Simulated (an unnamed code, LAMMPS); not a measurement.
## Li+ triflate in dimethyl carbonate and propylene carbonate and diglyme at 350 K (217 atoms): a reference run and its variants

Density of this cell: 1.23 g/cm³. The cell holds 217 atoms: 54 C, 45 O, 98 H, 4 S, 12 F and 4 Li. Cell: a = 13.556 Å, b = 13.556 Å, c = 13.556 Å, α = 90.0°, β = 90.0°, γ = 90.0°. 2 dimethyl carbonate, 5 propylene carbonate, 4 diglyme, 4 Li+, 4 triflate placed at random, at 1.23 g/cm³; overlaps pushed apart, then 10 ps at 550 K with Joung-Cheatham ions (J. Phys. Chem. B 112, 9020 (2008)); MMFF94 bonds, angles, torsions, charges and radii (Halgren, J. Comput. Chem. 17, 490 (1996)) in harmonic and 12-6 forms; charges of ions scaled by 0.8. Snapshot after 30 ps at 350 K and fixed volume.

Geometry: as built.

Reference run: Kohn-Sham DFT, PBE+D4, PAW (set soft_2), plane waves (unnamed code), cutoff 420 eV, Γ point, fixed occupations.

```
r.m.s. force component                           : 1.042 eV/Å
pressure                                         : 1.716 GPa
gap (highest filled to lowest empty level) : 3.659 eV
SCF cycles                                       : 11
time                                             : 23 s on 8 threads of Intel Xeon 6975P-C (Granite Rapids), shared host
```

**Question.** The same geometry is run again with each of these changes. How far do the results move, and how long does each run take?
- functional r2SCAN+D4 (500 eV)
- cutoff 350 eV
- k-mesh 2×2×2
- r2SCAN+rVV10 (500 eV)
- cutoff 250 eV
- support functions low

Each row is set against the plane-wave reference (Kohn-Sham DFT, PBE+D4, PAW (set soft_2), plane waves; r.m.s. force component 1.04 eV/Å). Energies are set beside the reference only for runs with its functional, potentials and electron count. The program adds a Pulay correction for the finite basis to its stress, so pressure follows the cutoff otherwise than in a code without one. Times are for 8 threads of Intel Xeon 6975P-C (Granite Rapids), shared host. The reference's time includes grids, which some other runs skip.

```tsv
run	Δ force, r.m.s. (meV/Å)	share of r.m.s. force (%)	Δ energy (meV/atom)	Δ pressure (GPa)	Δ gap (eV)	cycles	time	host memory (GiB)
reference	-	-	-	-	-	11	23 s	4.0
functional r2SCAN+D4 (500 eV)	203	19.5	-	-2.07	0.568	11	45 s	7.6
cutoff 350 eV	25.0	2.40	34.6	0.139	0.0032	11	20 s	3.2
k-mesh 2×2×2	0.19	0.0182	0.0239	-5.0e-4	-0.0024	11	3.2 min	12
r2SCAN+rVV10 (500 eV)	187	18.0	-	-2.08	0.56	11	2.3 min	10
cutoff 250 eV	339	32.5	735	2.29	0.0236	11	14 s	2.2
support functions low	5.73	0.550	-4.73	-0.0269	0.0031	15	2.2 min	7.0
```

Among the changes of functional, dispersion, potentials or spin set against this reference, functional r2SCAN+D4 (500 eV) moves the forces most, by 203 meV/Å r.m.s. (20 %). Among numerical settings the force difference runs from 0.19 meV/Å (k-mesh 2×2×2) to 339 meV/Å (cutoff 250 eV). At 217 atoms the run with support functions low takes roughly 5.7 times the time of plane waves (whose run also made extra analyses, so the like-for-like ratio is larger), in 15 SCF cycles against 11. Differences between support functions and plane waves include what basis error the plane-wave run still has. 

[Logs are printed without paths, hosts, clocks, repeated set-up lines and the standing remarks that a program may print on its own settings, such as how far it seeks lower states.]

[Hosts, paths, dates, database ids (printed as entryN), source tags and the programs' standing remarks are cut or masked in the printed files.]

[The MMFF94 radii named for the starting cell were scaled by 0.96; in molecules described by MMFF94, hydrogen bound to N, O or S took a small fixed 12-6 site in their place.]
